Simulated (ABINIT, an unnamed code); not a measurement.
# AlN (P6_3mc): response to strain, field and displacements, part 3 of 3

Aim: elastic and dielectric response of AlN (P6_3mc).

ABINIT 10.8.3; DFT LDA, scalar-relativistic, plane waves, PseudoDojo norm-conserving pseudopotentials.

So far. Step 6 (Linear response at Γ): The acoustic modes at Γ come out as far as 0.4 cm⁻¹ from zero, where they should vanish, a small numerical error; the Born charges miss their sum rule by 0.0015 e, which is good. Step 7 (Zone-centre analysis): The rule moves no optical mode by more than 0.1 cm⁻¹.

The database entry behind the starting cell differs from later determinations by our own check (inner coordinate u about 0.002 short), so it need not match the best structure at ambient conditions.

### 8. Finite strains in the unnamed code

Finite strains of the cell give the same constants by another road.

This step: DFT LDA, scalar-relativistic, plane waves, PseudoDojo norm-conserving pseudopotentials (unnamed code).

Input file input.yaml:

```yaml
crystal:
  lattice:
    - [3.0713717613, 0.0, 0.0]
    - [-1.5356858807, 2.6598859698, 0.0]
    - [0.0, 0.0, 4.9122588384]
  atoms:
    - { symbol: Al, position: [0.3333333333, 0.6666666667, -0.0010948786] }
    - { symbol: Al, position: [0.6666666667, 0.3333333333, 0.4989051214] }
    - { symbol: "N", position: [0.3333333333, 0.6666666667, 0.3810948786] }
    - { symbol: "N", position: [0.6666666667, 0.3333333333, 0.8810948786] }
kpoints:
  mp_grid: { grid: [9, 9, 4] }
hamiltonian:
  xc: lda
  pseudopotentials: { kind: nc, accuracy: standard }
scf:
  occupations: { method: fixed }
output:
  forces: true
  stress: true
  eigenvalues: true
basis:
  ecutwfc: 1387.781
elastic:
  mode: relaxed_ion
```

Started as:

```console
$ dft run input.yaml --threads 4 --pin off --max-ram 16384MiB --backend cpu --events-out ev --progress --plain --runs-dir out
```

Numbers of over 12 decimals in the logs are rounded to 6 here.

The program printed:

```text
Engine: dft, x86_64-unknown-linux-gnu
Pseudopotentials: kind: nc
Pseudopotential: Al, nc, valence charge 3, recommended cutoff 598.650497 eV (normal), Al.nc.paw (PseudoDojo's, or run here from an input of PseudoDojo's; its table is named by hamiltonian.pseudopotentials.accuracy)
Pseudopotential: N, nc, valence charge 5, recommended cutoff 1142.878222 eV (normal), N.nc.paw (PseudoDojo's, or run here from an input of PseudoDojo's; its table is named by hamiltonian.pseudopotentials.accuracy)
Functional definition: SPW92
  exchange = slater_x
  correlation = pw_c
Crystal: 4 atoms, lattice volume = 40.131 Å³
Basis set: ecut = 1387.781 eV, 4697 PW (Γ)
Bands: 12, of which v1, the nominal top of the filled ones, is band 8 counted from 1 (7 counted from 0)
Symmetry: 12 space group operations
Space group: P63mc (ITA 186), of the structure as read, at distance tolerance 3.4e-5 Å
k-points: 36 of 324 (time reversal used)
Non-local potential: Al, projectors of the file, l = 0: 2, l = 1: 2, l = 2: 2
Non-local potential: N, projectors of the file, l = 0: 2, l = 1: 2
Initial density: superposition of atomic densities (chi_scale 0.1, normalization cell, long waves kept (reshape's long-wave potential 0.00 eV rms))
Initial wavefunctions: pseudopotential atomic-orbital guess
Functional: x = slater, c = lda
SCF iter   1: F=—  HF=-702.262685 eV  |F-HF|=—  |Δ(HF+E_count)|=         —  Δρ=1.52e-1  dr2=1.06e1  ethr=3.10e-3  ⟨swp⟩=5.1  Hψ=2479  notcnv=0  defer=70
preconditioner: auto → none  [insulator: Δε(μ)=6.050 eV  Ē_g=14.617 eV  n_scr=2 (ndim 8)  ℏωp=23.4 eV  f_vac=0.000  ε∞_Penn≈3.6]
SCF iter   2: F=—  HF=-699.398116 eV  |F-HF|=—  |Δ(HF+E_count)|=    2.86e0  Δρ=7.57e-2  dr2=1.34e0  ethr=3.10e-3  ⟨swp⟩=4.8  Hψ=1535  notcnv=0  defer=70
SCF iter   3: F=—  HF=-699.011278 eV  |F-HF|=—  |Δ(HF+E_count)|=   3.87e-1  Δρ=2.15e-2  dr2=9.26e-2  ethr=3.10e-3  ⟨swp⟩=2.3  Hψ=1033  notcnv=0  defer=72
SCF iter   4: F=—  HF=-698.988821 eV  |F-HF|=—  |Δ(HF+E_count)|=   2.25e-2  Δρ=1.21e-3  dr2=1.83e-4  ethr=5.79e-4  ⟨swp⟩=2.0  Hψ=508  notcnv=0  defer=72
SCF iter   5: F=—  HF=-698.988742 eV  |F-HF|=—  |Δ(HF+E_count)|=   7.83e-5  Δρ=1.54e-4  dr2=4.10e-6  ethr=1.15e-6  ⟨swp⟩=2.0  Hψ=725  notcnv=0  defer=72
SCF iter   6: F=—  HF=-698.988743 eV  |F-HF|=—  |Δ(HF+E_count)|=   2.92e-7  Δρ=1.36e-5  dr2=2.93e-8  ethr=2.56e-8  ⟨swp⟩=2.5  Hψ=650  notcnv=0  defer=36
SCF iter   7: F=—  HF=-698.988748 eV  |F-HF|=—  |Δ(HF+E_count)|=   5.69e-6  Δρ=1.35e-6  dr2=4.52e-10  ethr=1.83e-10  ⟨swp⟩=2.7  Hψ=720  notcnv=0  defer=2
SCF iter   8: F=—  HF=-698.988748 eV  |F-HF|=—  |Δ(HF+E_count)|=  1.19e-10  Δρ=2.34e-7  dr2=7.25e-12  ethr=2.83e-12  ⟨swp⟩=2.1  Hψ=703  notcnv=0  defer=2
SCF iter   9: F=—  HF=-698.988748 eV  |F-HF|=—  |Δ(HF+E_count)|=  1.02e-12  Δρ=4.02e-8  dr2=1.75e-13  ethr=4.53e-14 (applied; sched 1.00e-12)  ⟨swp⟩=2.6  Hψ=713  notcnv=0  defer=2
SCF iter  10: F=-698.988748 eV  HF=-698.988748 eV  |F-HF|=5.68e-13  |Δ(HF+E_count)|=  4.55e-13  Δρ=1.13e-9  dr2=1.54e-16  ethr=1.00e-12  ⟨swp⟩=6.4  Hψ=2466  notcnv=0
SCF 1 converged in 10 iterations: F = -698.988748 eV  dr2 = 1.54e-16
relax step   1: F+E_penalty+E_count = -698.98874829 eV  Δ(F+E_penalty+E_count) = +0.000e0 eV  max|allowed force component| = 4.672e-4 eV/Å  Δτ_max = 0.0000 Å  (10 SCF iters, accepted)
Initial density: handed on by an earlier stage of this run
Initial wavefunctions: pseudopotential atomic-orbital guess (no wavefunctions were taken with the density)
iter 1 solved again at ethr=3.83e-8 eV; its pass at ethr=3.10e-3 eV (dr2=6.13e-6 eV) is discarded
SCF iter   1: F=—  HF=-698.988740 eV  |F-HF|=—  |Δ(HF+E_count)|=         —  Δρ=8.29e-6  dr2=2.14e-8  ethr=3.83e-8  ⟨swp⟩=3.5  Hψ=3880  notcnv=0  defer=72
preconditioner: auto → none  [insulator: Δε(μ)=4.589 eV  Ē_g=13.301 eV  n_scr=2 (ndim 8)  ℏωp=23.4 eV  f_vac=0.001  ε∞_Penn≈4.1]
SCF iter   2: F=—  HF=-698.988748 eV  |F-HF|=—  |Δ(HF+E_count)|=   8.12e-6  Δρ=2.22e-6  dr2=1.15e-9  ethr=1.34e-10  ⟨swp⟩=2.1  Hψ=710  notcnv=0  defer=63
SCF iter   3: F=—  HF=-698.988748 eV  |F-HF|=—  |Δ(HF+E_count)|=  4.60e-10  Δρ=7.27e-7  dr2=1.03e-10  ethr=7.16e-12  ⟨swp⟩=2.2  Hψ=686  notcnv=0  defer=63
SCF iter   4: F=—  HF=-698.988748 eV  |F-HF|=—  |Δ(HF+E_count)|=  3.01e-11  Δρ=3.71e-7  dr2=5.60e-12  ethr=6.44e-13 (applied; sched 1.00e-12)  ⟨swp⟩=2.0  Hψ=686  notcnv=0  defer=63
SCF iter   5: F=—  HF=-698.988748 eV  |F-HF|=—  |Δ(HF+E_count)|=  1.48e-12  Δρ=3.90e-8  dr2=3.10e-13  ethr=3.50e-14 (applied; sched 1.00e-12)  ⟨swp⟩=2.1  Hψ=693  notcnv=0  defer=63
SCF iter   6: F=-698.988748 eV  HF=-698.988748 eV  |F-HF|=6.82e-13  |Δ(HF+E_count)|=  3.41e-13  Δρ=5.39e-9  dr2=2.65e-15  ethr=1.00e-12  ⟨swp⟩=4.5  Hψ=1462  notcnv=0
SCF 2 converged in 6 iterations: F = -698.988748 eV  dr2 = 2.65e-15
relax step   2: F+E_penalty+E_count = -698.98874829 eV  Δ(F+E_penalty+E_count) = -7.161e-9 eV  max|allowed force component| = 3.470e-4 eV/Å  Δτ_max = 0.0000 Å  (6 SCF iters, accepted)
Initial wavefunctions: those handed on with the density
iter 1 solved again at ethr=9.94e-12 eV; its pass at ethr=3.10e-3 eV (dr2=1.59e-9 eV) is discarded
SCF iter   1: F=—  HF=-698.988748 eV  |F-HF|=—  |Δ(HF+E_count)|=         —  Δρ=3.12e-6  dr2=3.51e-9  ethr=9.94e-12  ⟨swp⟩=3.0  Hψ=2802  notcnv=0  defer=32
SCF iter   2: F=—  HF=-698.988748 eV  |F-HF|=—  |Δ(HF+E_count)|=   1.52e-9  Δρ=9.27e-7  dr2=2.49e-10  ethr=9.94e-12  ⟨swp⟩=2.4  Hψ=679  notcnv=0  defer=32
SCF iter   3: F=—  HF=-698.988748 eV  |F-HF|=—  |Δ(HF+E_count)|=  9.50e-11  Δρ=2.01e-7  dr2=5.84e-12  ethr=1.56e-12  ⟨swp⟩=2.7  Hψ=675  notcnv=0  defer=32
SCF iter   4: F=—  HF=-698.988748 eV  |F-HF|=—  |Δ(HF+E_count)|=  1.14e-13  Δρ=4.91e-8  dr2=7.97e-13  ethr=3.65e-14 (applied; sched 1.00e-12)  ⟨swp⟩=2.5  Hψ=708  notcnv=0  defer=32
SCF iter   5: F=-698.988748 eV  HF=-698.988748 eV  |F-HF|=1.14e-13  |Δ(HF+E_count)|=  6.82e-13  Δρ=1.09e-8  dr2=1.78e-14  ethr=1.00e-12  ⟨swp⟩=3.2  Hψ=1841  notcnv=0
SCF 3 converged in 5 iterations: F = -698.988748 eV  dr2 = 1.78e-14
relax step   3: F+E_penalty+E_count = -698.98874830 eV  Δ(F+E_penalty+E_count) = -8.811e-9 eV  max|allowed force component| = 8.539e-8 eV/Å  Δτ_max = 0.0000 Å  (5 SCF iters, accepted)
[... from here on, the SCF cycles and remarks between the steps are left out ...]
relax step   1: F+E_penalty+E_count = -698.98530661 eV  Δ(F+E_penalty+E_count) = +0.000e0 eV  max|allowed force component| = 4.766e-2 eV/Å  Δτ_max = 0.0000 Å  (8 SCF iters, accepted)
relax step   2: F+E_penalty+E_count = -698.98544583 eV  Δ(F+E_penalty+E_count) = -1.392e-4 eV  max|allowed force component| = 2.398e-2 eV/Å  Δτ_max = 0.0030 Å  (8 SCF iters, accepted)
[...]
relax step   2: F+E_penalty+E_count = -698.98850833 eV  Δ(F+E_penalty+E_count) = -3.458e-5 eV  max|allowed force component| = 2.520e-4 eV/Å  Δτ_max = 0.0007 Å  (8 SCF iters, accepted)
relax step   3: F+E_penalty+E_count = -698.98850834 eV  Δ(F+E_penalty+E_count) = -2.539e-9 eV  max|allowed force component| = 5.787e-5 eV/Å  Δτ_max = 0.0000 Å  (5 SCF iters, accepted)
SCF iter   1: F=—  HF=-698.988508 eV  |F-HF|=—  |Δ(HF+E_count)|=         —  Δρ=5.77e-7  dr2=1.29e-10  ethr=8.63e-12  ⟨swp⟩=5.6  Hψ=6936  notcnv=0
SCF iter   2: F=—  HF=-698.988508 eV  |F-HF|=—  |Δ(HF+E_count)|=  5.38e-11  Δρ=1.98e-7  dr2=1.14e-11  ethr=8.03e-13 (applied; sched 1.00e-12)  ⟨swp⟩=2.0  Hψ=2469  notcnv=0  defer=1
SCF iter   3: F=—  HF=-698.988508 eV  |F-HF|=—  |Δ(HF+E_count)|=  2.50e-12  Δρ=8.43e-8  dr2=2.46e-12  ethr=7.10e-14 (applied; sched 1.00e-12)  ⟨swp⟩=2.6  Hψ=1808  notcnv=0  defer=1
SCF iter   4: F=—  HF=-698.988508 eV  |F-HF|=—  |Δ(HF+E_count)|=  7.96e-13  Δρ=3.39e-8  dr2=2.24e-13  ethr=1.54e-14 (applied; sched 1.00e-12)  ⟨swp⟩=2.4  Hψ=1873  notcnv=0  defer=1
SCF iter   5: F=-698.988508 eV  HF=-698.988508 eV  |F-HF|=2.27e-13  |Δ(HF+E_count)|=    0.00e0  Δρ=7.37e-9  dr2=1.42e-14  ethr=1.00e-12  ⟨swp⟩=4.1  Hψ=3811  notcnv=0
SCF 56 converged in 5 iterations: F = -698.988508 eV  dr2 = 1.42e-14
relax step   4: F+E_penalty+E_count = -698.98850834 eV  Δ(F+E_penalty+E_count) = -1.891e-10 eV  max|allowed force component| = 6.247e-6 eV/Å  Δτ_max = 0.0000 Å  (5 SCF iters, accepted)
iter 1 solved again at ethr=1.00e-12 eV; its pass at ethr=3.10e-3 eV (dr2=2.01e-13 eV) is discarded
SCF iter   1: F=—  HF=-698.988508 eV  |F-HF|=—  |Δ(HF+E_count)|=         —  Δρ=7.37e-9  dr2=1.43e-14  ethr=1.00e-12  ⟨swp⟩=2.0  Hψ=6838  notcnv=0
SCF iter   2: F=-698.988508 eV  HF=-698.988508 eV  |F-HF|=3.41e-13  |Δ(HF+E_count)|=    0.00e0  Δρ=3.64e-9  dr2=2.62e-15  ethr=1.00e-12  ⟨swp⟩=4.7  Hψ=3892  notcnv=0
SCF 57 converged in 2 iterations: F = -698.988508 eV  dr2 = 2.62e-15
SCF converged after 8 iterations
Free energy (F): -698.988748 eV
Harris-Foulkes:  -698.988748 eV  (|F-HF|=1.14e-13)
Internal energy: -698.988748 eV  (E = F + TS)
E sigma→0 (E₀):  -698.988748 eV
Fermi energy:    7.265293 eV
--- Per-component energies (eV) ---
  E_band       = 31.370883
  E_kinetic    = 450.873284
  E_local      = -429.003531  (includes V_loc(G=0)·N_el)
  E_nonlocal   = -39.222890
  E_hartree    = 150.731236
  E_xc         = -232.593058
  E_vxc        = -252.738449  (∫ρ·V_xc dr)
  E_ewald      = -599.773788
  E_smearing   = -0.000000  (= −TS)
  E_closure    = 0.000000  (closes the sum)
  Σ components = -698.988748   (vs F -698.988748, Δ=0.00e0)
--- Forces (eV/Å), atoms counted from 1 ---
  atom   1  Al     0.00000000    -0.00000000    -0.00000002
  atom   2  Al    -0.00000000     0.00000000    -0.00000002
  atom   3  N     -0.00000000     0.00000000     0.00000003
  atom   4  N      0.00000000    -0.00000000     0.00000003
  max |Σ_I F_I| component: 1.73e-8 eV/Å
--- Stress (GPa, compression-positive) ---
        2.436687      -0.000000      -0.000000
       -0.000000       2.436687       0.000000
       -0.000000       0.000000       2.438534
  P = ⅓ Tr σ = 2.4373 GPa (24.373 kbar)
--- Band table (eV; the first three rows and the last of 36) ---
  k-point 0: bands = [... 4 lower, 6.3554, 7.0252, 7.0252, 7.2653, 11.8540, 14.1520, 18.0585, 18.5125]
  k-point 1: bands = [... 4 lower, 6.4485, 6.4485, 6.9221, 6.9221, 12.7712, 14.2903, 17.7118, 18.4802]
  k-point 2: bands = [... 4 lower, 6.6804, 6.6804, 6.6804, 6.6804, 14.0276, 14.0276, 17.7369, 17.7369]
  k-point 35: bands = [... 4 lower, 3.2001, 3.2001, 6.4461, 6.4461, 14.7036, 14.7036, 15.2201, 15.2201]
--- Elastic constants: 3 strain directions × 4 members + reference (group order 12) ---
  dense FFT box of the reference and of every strained cell: 40×40×60
  strains applied: 11, 33, 23; error gains: componentwise 1.00 (the most a stress slope's error grows in a printed constant), spectral 1.41 (1 for all six strains in a standard setting)
  reference relaxed by the batch: 3 steps; max|allowed force component| 4.67e-4 eV/Å at the deck's positions, 8.54e-8 at the last accepted step, 2.61e-8 by the solve of record
  largest displacement 1.7e-5 Å; the constants are those of the deck's cell at these positions:
  atoms:
    - { symbol: Al, position: [0.333333, 0.666667, -0.0010914] }
    - { symbol: Al, position: [0.666667, 0.333333, 0.498909] }
    - { symbol: N, position: [0.333333, 0.666667, 0.381091] }
    - { symbol: N, position: [0.666667, 0.333333, 0.881091] }
  C = ∂σ_k/∂η_j (tension-positive GPa; Voigt order 11 22 33 23 13 12):
       409.645    151.634    119.136      0.000     -0.000      0.000
       151.634    409.645    119.136      0.000     -0.000      0.000
       119.141    119.141    381.258      0.000     -0.000     -0.000
        -0.000      0.000     -0.000    118.643      0.000      0.000
         0.000     -0.000      0.000     -0.000    118.643     -0.000
        -0.000     -0.000     -0.000     -0.000      0.000    129.005
  reference stress σ⁰ (GPa):     -2.437     -2.437     -2.439     -0.000      0.000      0.000
  C* (energy form; C + prestress term) asymmetry max|C*_kj − C*_jk| = 2.887e-3 GPa — a small one proves nothing (zero by symmetry where the batch's group is 432, −43m or m−3m); a large one is finite-difference/SCF noise where every solve meets its electron count
  moduli (Voigt/Reuss/Hill, GPa): K = 220.04/219.07/219.55   G = 127.30/126.67/126.98   E = 319.38   ν = 0.258
  mechanically stable: yes (min eigenvalue of sym C = 118.64 GPa)
  strain η (Voigt 11):  stress-route row diagonal C_11 = 409.64 GPa, energy-path curvature d²(F+E_count+ΔE)/dδ²/Ω₀ = 409.65 GPa
    cells at ±δ against ±2δ: C11 409.65 and 409.67 GPa, apart by 0.00 % of the column's largest entry
         δ    σ_11 (GPa)             F (eV)   n_scf  n_hpsi   n_pw
    -4.000e-3      -4.0905        -698.9854820       2    9228   4724   relax 5 steps, max|allowed force component| 7.63e-6 eV/Å
    -2.000e-3      -3.2598        -698.9873217       2    9207   4740   relax 3 steps, max|allowed force component| 4.45e-5 eV/Å
     2.000e-3      -1.6212        -698.9897654       2    9155   4760   relax 3 steps, max|allowed force component| 4.83e-6 eV/Å
     4.000e-3      -0.8132        -698.9903751       2    9243   4774   relax 3 steps, max|allowed force component| 1.80e-5 eV/Å
  strain η (Voigt 33):  stress-route row diagonal C_33 = 381.26 GPa, energy-path curvature d²(F+E_count+ΔE)/dδ²/Ω₀ = 381.25 GPa
    cells at ±δ against ±2δ: C33 381.23 and 381.16 GPa, apart by 0.02 % of the column's largest entry
         δ    σ_33 (GPa)             F (eV)   n_scf  n_hpsi   n_pw
    -4.000e-3      -3.9606        -698.9855421       2    4412   4722   relax 3 steps, max|allowed force component| 1.32e-5 eV/Å
    -2.000e-3      -3.2004        -698.9873365       2    4426   4752   relax 3 steps, max|allowed force component| 4.04e-7 eV/Å
     2.000e-3      -1.6754        -698.9897795       2    4436   4755   relax 3 steps, max|allowed force component| 1.87e-6 eV/Å
     4.000e-3      -0.9113        -698.9904271       2    4402   4782   relax 3 steps, max|allowed force component| 9.43e-6 eV/Å
  strain η (Voigt 23):  stress-route row diagonal C_44 = 118.64 GPa, energy-path curvature d²(F+E_count+ΔE)/dδ²/Ω₀ = 119.86 GPa
    cells at ±δ against ±2δ: C44 118.64 and 118.64 GPa, apart by 0.00 % of the column's largest entry
         δ    σ_23 (GPa)             F (eV)   n_scf  n_hpsi   n_pw
    -4.000e-3      -0.4746        -698.9885083       2   11663   4751   relax 4 steps, max|allowed force component| 2.91e-5 eV/Å
    -2.000e-3      -0.2373        -698.9886884       2   11627   4754   relax 4 steps, max|allowed force component| 1.01e-6 eV/Å
     2.000e-3       0.2373        -698.9886884       2   11540   4754   relax 3 steps, max|allowed force component| 3.45e-5 eV/Å
     4.000e-3       0.4746        -698.9885083       2   11565   4751   relax 4 steps, max|allowed force component| 6.25e-6 eV/Å
```

It took 45 s on 4 threads of AMD EPYC 9R45, shared host; peak memory 0.56 GiB.

This step gave:

```
pressure : 2.437 GPa
```

The Voigt bulk modulus by finite strains is 220.0 GPa.

### 9. The two compared

The two runs side by side; ABINIT's constants with the pressure of 2.4 GPa added to the upper 3×3 block. Further quantities:

```csv
quantity,ABINIT,unnamed code
C11 (GPa),409.7,409.6
C12 (GPa),151.6,151.6
C13 (GPa),119.1,119.1
C22 (GPa),409.7,409.6
C23 (GPa),119.1,119.1
C33 (GPa),381.2,381.3
C44 (GPa),118.7,118.6
C55 (GPa),118.7,118.6
C66 (GPa),129,129
```

### 10. What came out

| Quantity | Value |
| --- | --- |
| space group after relaxation | P6_3mc |
| volume per atom | 10.0 Å³ |
| highest optical zone-centre mode (no LO-TO term) | 744.9 cm⁻¹ |
| lowest optical zone-centre mode | 241.5 cm⁻¹ |
| highest mode moved by the LO-TO term | 932.0 cm⁻¹ |
| mean high-frequency dielectric constant | 4.40 |
| largest Born charge in size (third of the trace) | 2.56 e |
| mean static dielectric constant | 8.28 |
| C11, C33, C44, C12 (relaxed ions) | 409.7, 381.2, 118.7, 151.6 GPa |
| imaginary optical modes at the zone centre (no q mesh in this session) | none |

What this shows: AlN (P6_3mc) has a bulk modulus of 220.0 GPa (Voigt mean, relaxed ions). Its largest piezoelectric constant is 1.8 C/m² in size. At the LDA level the optical modes of AlN (P6_3mc) at the zone centre (no LO-TO term) run from 241 to 745 cm⁻¹. All results are for a cell held at 96 % of the database volume, where the pressure is 2.4 GPa. Along the directions run, the highest mode that the macroscopic field moves lies at 932 cm⁻¹. Lattice motion raises the mean dielectric constant from 4.403 to 8.280. Letting the ions relax under strain lowers the stiffness by up to 111 GPa. Strain response and finite strains agree within 0.0 % of the largest constant. The Born charge of Al is 2.561 e against a formal charge of +3, somewhat under it. These are harmonic frequencies at zero temperature: anharmonic shifts and linewidths and thermal expansion are left out. The elastic constants are slopes of stress against strain: the pressure of 2.4 GPa has been added to the upper 3×3 block of the tensor that anaddb prints.

[Host names and launcher messages were left out of these logs when they were recorded.]

[Logs are printed without paths, hosts, clocks, repeated set-up lines and the standing remarks that a program may print on its own settings, such as how far it seeks lower states.]

[Hosts, paths, dates, database ids (printed as entryN), source tags and the programs' standing remarks are cut or masked in the printed files.]
